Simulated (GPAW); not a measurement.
Records of electronic-structure calculations.

```
Optical response of AlN
1.0
     3.11300    0.00000    0.00000
    -1.55650    2.69594    0.00000
     0.00000    0.00000    4.98100
Al N
2 2
Direct
  0.66667 0.33333 0.50000
  0.33333 0.66667 0.00000
  0.66667 0.33333 0.88000
  0.33333 0.66667 0.38000
# method: DFT, PBE, plane-wave PAW (GPAW data sets), scalar-relativistic, RPA, optical limit (and 2 further levels or steps)
# program: GPAW 26.7.0
# settings of one run: response mesh 12×12×6, line width 0.12 eV, local field cutoff 50 eV, cutoff 550 eV, RPA kernel
# cost: 3 runs, 2.7 min in all on 1 thread of Arm Neoverse V1, shared host (the runs of this entry)
# notes: The database entry behind the starting cell differs from later determinations by our own check (inner coordinate u about 0.002 short). Excitons and phonon-assisted transitions are missing; PBE gaps are as a rule too small, which pulls the onset down and ε∞ up. Distinct maxima of Im ε, read by a parabola through the highest points, lie at 7.19 eV (6.6), 7.95 eV (8.4), 8.57 eV (7.1) and 12.55 eV (4.7) for E ∥ x.
# electronic dielectric constant ε∞, mean over x, y and z (by symmetry where fewer were run) (RPA): 4.33
# main peak of Im epsilon, first axis: 7.95 eV
```

[Machine, clock and banner lines and Python warnings are left out of the logs.]

[Logs are printed without paths, hosts, clocks, repeated set-up lines and the standing remarks that a program may print on its own settings, such as how far it seeks lower states.]

[Hosts, paths, dates, database ids (printed as entryN), source tags and the programs' standing remarks are cut or masked in the printed files.]
